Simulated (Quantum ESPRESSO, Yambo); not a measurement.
# Mg2Si (Fm-3m): G0W0 with Yambo, start to end, part 2 of 3

How does a plane-wave GW calculation on Mg2Si (Fm-3m) run from the first input to the gap?

Quantum ESPRESSO 7.5 and Yambo 5.3.0; PBE and many-body steps on it, plane waves. Known limits of the many-body steps: not at the basis limit; coarse k mesh.

So far. Step 2 (Ground state): The gap is indirect, with the least direct gap 1.66 eV higher. Step 3 (Bands along the symmetry lines): The gap is 0.203 eV, as in the run before at this level.

## (4) Empty states on the mesh, 4×4×4 mesh, 586 bands

Level of this step: DFT, PBE, plane waves, norm-conserving pseudopotentials (Quantum ESPRESSO).

The sums over transitions need many empty states on a uniform mesh; this step solves for them.

pw.in reads:

```
&control
  calculation = 'nscf'
  prefix = 'x'
  outdir = 'o'
  pseudo_dir = 'pseudo'
/
&system
  ibrav = 0
  nat = 3
  ntyp = 2
  ecutwfc = 76.0
  nbnd = 586
  force_symmorphic = .true.
/
&electrons
  conv_thr = 1e-9
  electron_maxstep = 80
  diago_full_acc = .true.
  diago_thr_init = 5e-6
/
ATOMIC_SPECIES
  Mg 24.305 Mg.upf
  Si 28.085 Si.upf
CELL_PARAMETERS angstrom
  -0.0000000000 3.1750000000 3.1750000000
  3.1750000000 -0.0000000000 3.1750000000
  3.1750000000 3.1750000000 -0.0000000000
ATOMIC_POSITIONS crystal
  Mg 0.2500000000 0.2500000000 0.2500000000
  Mg 0.7500000000 0.7500000000 0.7500000000
  Si 0.0000000000 0.0000000000 0.0000000000
K_POINTS automatic
  4 4 4 0 0 0
```

Started as:

```sh
OMP_NUM_THREADS=1 mpirun -n 4 pw.x -nk 4 -in pw.in > pw.out
```

What it wrote:

```text
[banner, memory and clock lines left out]
Program PWSCF v.7.5 starts

     Atomic positions and unit cell read from directory:
     o/x.save/

     Message from routine setup:
     using ibrav=0 with symmetry is DISCOURAGED, use correct ibrav instead

     G-vector sticks info

     bravais-lattice index     =            0
     lattice parameter (alat)  =       8.4851  a.u.
     unit-cell volume          =     431.9742 (a.u.)^3
     number of atoms/cell      =            3
     number of atomic types    =            2
     number of electrons       =        24.00
     number of Kohn-Sham states=          586
     kinetic-energy cutoff     =      76.0000  Ry
     charge density cutoff     =     304.0000  Ry
     Exchange-correlation= PBE
                           (   1   4   3   4   0   0   0)

     celldm(1)=   8.485112  celldm(2)=   0.000000  celldm(3)=   0.000000
     celldm(4)=   0.000000  celldm(5)=   0.000000  celldm(6)=   0.000000

     crystal axes: (cart. coord. in units of alat)
               a(1) = (  -0.000000   0.707107   0.707107 )
               a(2) = (   0.707107  -0.000000   0.707107 )
               a(3) = (   0.707107   0.707107  -0.000000 )

     reciprocal axes: (cart. coord. in units 2 pi/alat)
               b(1) = ( -0.707107  0.707107  0.707107 )
               b(2) = (  0.707107 -0.707107  0.707107 )
               b(3) = (  0.707107  0.707107 -0.707107 )
     Pseudo is Norm-conserving, Zval = 10.0
     Generated using ONCVPSP code by D. R. Hamann
     Using radial grid of 1510 points,  4 beta functions with:
     Pseudo is Norm-conserving + core correction, Zval =  4.0
     Generated using ONCVPSP code by D. R. Hamann
     Using radial grid of 1510 points,  6 beta functions with:
     Mg               10.00    24.30500     Mg( 1.00)
     Si                4.00    28.08500     Si( 1.00)

     48 Sym. Ops., with inversion, found

   Cartesian axes

     site n.     atom                  positions (alat units)
         1        Mg     tau(   1) = (   0.3535534   0.3535534   0.3535534  )
         2        Mg     tau(   2) = (   1.0606602   1.0606602   1.0606602  )
         3        Si     tau(   3) = (   0.0000000   0.0000000   0.0000000  )

     number of k points=     8
                       cart. coord. in units 2pi/alat
        k(    1) = (   0.0000000   0.0000000   0.0000000), wk =   0.0312500
        k(    2) = (   0.1767767   0.1767767  -0.1767767), wk =   0.2500000
        k(    3) = (  -0.3535534  -0.3535534   0.3535534), wk =   0.1250000
[...]
k(    7) = (  -0.7071068   0.0000000   0.0000000), wk =   0.0937500
        k(    8) = (  -0.7071068   0.3535534   0.0000000), wk =   0.1875000

     Dense  grid:    38781 G-vectors     FFT dimensions: (  48,  48,  48)

     The potential is recalculated from file :
     o/x.save/charge-density

     Starting wfcs are   14 randomized atomic wfcs +  572 random wfcs

     Band Structure Calculation

     End of band structure calculation

          k = 0.0000 0.0000 0.0000 (  4909 PWs)   bands (ev):

   -70.1138 -70.1107 -36.8900 -36.8900 -36.8900 -36.8756 -36.8756 -36.8756
    -3.2564   5.8639   5.8639   5.8639   7.7251   8.4277   8.4277   8.4277
    11.5363  11.5363  12.3402  13.1680  13.1680  13.1680  17.0719  22.8712
[...]
[... 62 further rows ...]
[...]
247.6864 247.6864

          k = 0.1768 0.1768-0.1768 (  4822 PWs)   bands (ev):

[...]
[... 62 further rows ...]
[...]
244.5016 244.8889

          k =-0.3536-0.3536 0.3536 (  4850 PWs)   bands (ev):

[...]
52.3766  52.6742  53.8839  53.8839  54.1025  55.6677  57.2092  57.2092
     [... 62 further rows ...]
   241.6518 241.6742 241.6742 242.0309 242.0309 242.5906 242.5906 243.1920
   243.6647 244.9112

          k = 0.3536 0.0000 0.0000 (  4833 PWs)   bands (ev):

     [... further k-points ...]

     highest occupied, lowest unoccupied level (ev):     5.8639    6.0666

     XML data file, pseudopotentials, collected wavefunctions
```

Run time: 1.7 min. Hardware: 4 MPI ranks of Arm Neoverse V2, shared host; peak memory 1.3 GiB.

Numbers from this step:

```
gap                                                           : 0.2027 eV
k of the valence top                                          : 0, 0, 0
k of the conduction bottom                                    : 0, -0.5, -0.5
least direct gap                                              : 1.861 eV
k points computed                                             : 8
lowest point of the top converged band, above the valence top : 236.3109 eV
```

On this mesh the gap is 0.203 eV.

## (5) Conversion and set-up

This step: Yambo 5.3.0; conversion and set-up on PBE, plane waves, norm-conserving pseudopotentials.

The states are converted to the many-body program's format and the q mesh is built.

Started as:

```sh
(cd o/x.save; p2y > p2y.log; mv SAVE ../..); yambo > setup.log
```

What it wrote:

```text
 Yambo, version 5.3.0

 [02] CORE Variables Setup
 =========================

  [02.01] Unit cells
  ==================

  Cell kind             :  FCC
  Atoms in the cell     :  Mg  Si
  number of Mg atoms    :  2
  number of Si atoms    :  1

  List of atomic masses
  Mass of Mg    :  24.30500
  Mass of Si    :  28.08500

  List of atomic coordinates    : [cc]
  Mg1       :  2.999940  2.999940  2.999940  order 1
  Mg2       :  8.999821  8.999821  8.999821  order 2
  Si1       :  0.000000  0.000000  0.000000  order 3

  Alat factors          :  5.999880  5.999880  5.999880 [a.u.]
  Direct lattice volume :  431.9742 [a.u.]
  Direct lattice vectors:  A[ 1 ]  A[ 2 ]  A[ 3 ]
   A[ 1 ]: -0.000000  1.000000  1.000000  [iru]
  -0.000000  5.999880  5.999880  [cc]
   A[ 2 ]:  1.000000 -0.000000  1.000000  [iru]
   5.999880 -0.000000  5.999880  [cc]
   A[ 3 ]:  1.000000  1.000000 -0.000000  [iru]
   5.999880  5.999880 -0.000000  [cc]

  Recip. lattice volume :  0.574225 [a.u.]
  Recip. lattice vectors:  B[ 1 ]  B[ 2 ]  B[ 3 ]
   B[ 1 ]: -0.500000  0.500000  0.500000  [iku]
  -0.523609  0.523609  0.523609  [cc]
   B[ 2 ]:  0.500000 -0.500000  0.500000  [iku]
   0.523609 -0.523609  0.523609  [cc]
   B[ 3 ]:  0.500000  0.500000 -0.500000  [iku]
   0.523609  0.523609 -0.523609  [cc]

  [02.02] Symmetries
  ==================

  Inversion symmetry    : yes
  Spatial inversion     : yes
  Inversion index       :  25
  K-space Time-reversal : no
  Magnetic symmetries   : no
  Group table correct   : yes
  Symmetries units      :  [cc]

   [S  1]:   1.0000     -0.75167E-17 -0.75167E-17 -0.75167E-17   1.0000      0.75167E-17  0.75167E-17  0.75167E-17   1.0000
   [S  2]:  -1.0000      0.75167E-17 -0.75167E-17  0.75167E-17  -1.0000      0.75167E-17 -0.75167E-17 -0.75167E-17   1.0000
   [S  3]:  -1.0000     -0.75167E-17  0.75167E-17  0.75167E-17   1.0000     -0.75167E-17 -0.75167E-17  0.75167E-17  -1.0000
[...]
[... 36 further rows ...]
   [S 47]: -0.75167E-17   1.0000      0.75167E-17  0.75167E-17 -0.75167E-17  -1.0000       1.0000      0.75167E-17 -0.75167E-17
   [S 48]: -0.75167E-17  -1.0000     -0.75167E-17  0.75167E-17  0.75167E-17   1.0000       1.0000     -0.75167E-17  0.75167E-17

  [02.03] Reciprocal space
  ========================

  nG shells         :   373
  nG charge         :   38781
  nG WFs            :   5795
  nC WFs            :   4909
  G-vecs. in first 37 shells:  [ Number ]
     1    9   15   27   51   59   65   89  113
    137   169   181   229   259   283   307   331   339
    387   411   459   531   537   561   609   645   701
[...]
1139
  ...
  Shell energy in first 37 shells:  [ mHa ]
[...]
6991.25      7128.33      7676.66      8087.91      8773.33      9184.58      9321.66      9870.00      10281.2
[...]
BZ  K-points                                      :   64

  K/Q-points units:
  rlu = crystal or reduced units; cc = cartesian coordinates; iku = interal k-units

  K [1]          [rlu]:  0.000000  0.000000  0.000000
         WF components:   4909
  K [2]          [rlu]: -0.54531E-17 -0.54531E-17  0.25000
         WF components:   4822
  K [3]          [rlu]:  0.10906E-16  0.10906E-16 -0.50000
         WF components:   4850
  K [4]          [rlu]:  0.74882E-17  0.25000      0.25000
         WF components:   4833
  K [5]          [rlu]:  0.13856E-16  0.25000     -0.50000
         WF components:   4839
  [... 2 further k-points ...]
  K [8]          [rlu]:  0.250000 -0.500000 -0.250000
         WF components:   4788

  [02.05] Energies & Occupations
  ==============================

  [X] === General ===
  [X] Electronic Temperature                        :  0.000000  0.000000 [eV K]
  [X] Bosonic    Temperature                        :  0.000000  0.000000 [eV K]
  [X] Finite Temperature mode                       : no
  [X] El. density                                   :  0.37493E+24 [cm-3]
  [X] Fermi Level                                   :  5.863858 [eV]

  [X] === Gaps and Widths ===
  [X] Conduction Band Min                           :  0.202745 [eV]
  [X] Valence Band Max                              :  0.000000 [eV]
  [X] Filled Bands                                  :  12
  [X] Empty Bands                                   :    13   586
  [X] Direct Gap                                    :  1.861212 [eV]
  [X] Direct Gap localized at k                     :  1
  [X] Indirect Gap                                  :  0.202745 [eV]
  [X] Indirect Gap between kpts                     :   1   7
  [X] Last valence band width                       :  2.659366 [eV]
  [X] 1st conduction band width                     :  2.470837 [eV]

  E @ K [1]:  [eV]
  -75.97768 -75.97459 -42.75387 -42.75387 -42.75387 -42.73945 -42.73945 -42.73945
   -9.1202     -0.46018E-11 -0.25770E-11   0.0000       1.8612       2.5638       2.5638       2.5638
    5.67245   5.67245   6.47638   7.30411   7.30411   7.30411  11.20807  17.00730
  occ @ K [1]
[...]
E @ K [2]:  [eV]
[...]
occ @ K [2]
[...]
E @ K [3]:  [eV]
[...]
occ @ K [3]
[...]
E @ K [4]:  [eV]
[...]
occ @ K [4]
[...]
E @ K [5]:  [eV]
[...]
occ @ K [5]
[...]
[... 2 further k-points ...]
  E @ K [8]:  [eV]
[...]
occ @ K [8]
[...]
2.000000  2.000000  2.000000  2.000000  0.000000  0.000000  0.000000  0.000000
   0.000000  0.000000  0.000000  0.000000  0.000000  0.000000  0.000000  0.000000

 [03] Transferred momenta grid and indexing
 ==========================================

 IBZ Q-points                                      :   8
 BZ  Q-points                                      :   64

 K/Q-points units:
 rlu = crystal or reduced units; cc = cartesian coordinates; iku = interal k-units

 Q [1]          [rlu]:  0.000000  0.000000  0.000000
 Q [2]          [rlu]: -0.54531E-17 -0.54531E-17  0.25000
 Q [3]          [rlu]:  0.10906E-16  0.10906E-16 -0.50000
[...]
Q [7]          [rlu]: -0.14976E-16 -0.50000     -0.50000
 Q [8]          [rlu]:  0.250000 -0.500000 -0.250000

  [03.01] X indexes
  =================

   [03.01.01] Sigma indexes
   ========================

 [06] Game Over & Game summary
```

[end of part 2 of 3]

[Paths, hosts, dates, memory and timing lines, banners, echoed tables and standing remarks are left out of the program output.]

[Logs are printed without paths, hosts, clocks, repeated set-up lines and the standing remarks that a program may print on its own settings, such as how far it seeks lower states.]

[Runs of the session that timed out or met a known fault of the program may be left out.]

[Hosts, paths, dates, database ids (printed as entryN), source tags and the programs' standing remarks are cut or masked in the printed files.]
